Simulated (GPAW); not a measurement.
Planning a run of GPAW 26.7.0 on CuCl (R3m). The input:

```python
import json
import numpy as np
from gpaw.mpi import world
from gpaw.response.g0w0 import G0W0

gw = G0W0('full.gpw',
    filename='gw',
    kpts=[0],
    bands=(7, 11),
    ecut=60,
    nbands=41,
    integrate_gamma='WS',
    ppa=True)
gw.calculate()
res = {mode: {k: v for k, v in r.items() if k != 'sigma_eskwn'}
       for mode, r in gw.all_results.items()}

if world.rank == 0:
    with open('result.json', 'w') as f:
        json.dump(res, f, default=lambda x: x.tolist())
```

```sh
mpirun -n 4 gpaw python run.py
```

The stored states that it reads are on a 6×6×6 mesh. It takes space group R3m (No. 160, trigonal). The conventional cell has a = 3.834 Å, b = 3.834 Å, c = 9.206 Å, α = 90.00°, β = 90.00°, γ = 120.00°. Nearest to Cu lie 4 Cl at 2.32 to 2.38 Å. Nearest to Cl lie 4 Cu at 2.32 to 2.38 Å. Farther neighbours and most contacts between anions are not listed.

Question: Estimate wall time and host memory on 4 MPI ranks of Arm Neoverse V2, shared host.

It took 70 s; on shared hardware allow 35 s to 2.3 min. Peak host memory was 1.0 GiB.

The screening grows as filled bands × empty bands × pairs of k points, times the square of the screening basis for the matrix.

[Paths, hosts, dates, memory and timing lines, banners, echoed tables and standing remarks are left out of the program output.]

[Logs are printed without paths, hosts, clocks, repeated set-up lines and the standing remarks that a program may print on its own settings, such as how far it seeks lower states.]

[Runs of the session that timed out or met a known fault of the program may be left out.]

[Hosts, paths, dates, database ids (printed as entryN), source tags and the programs' standing remarks are cut or masked in the printed files.]
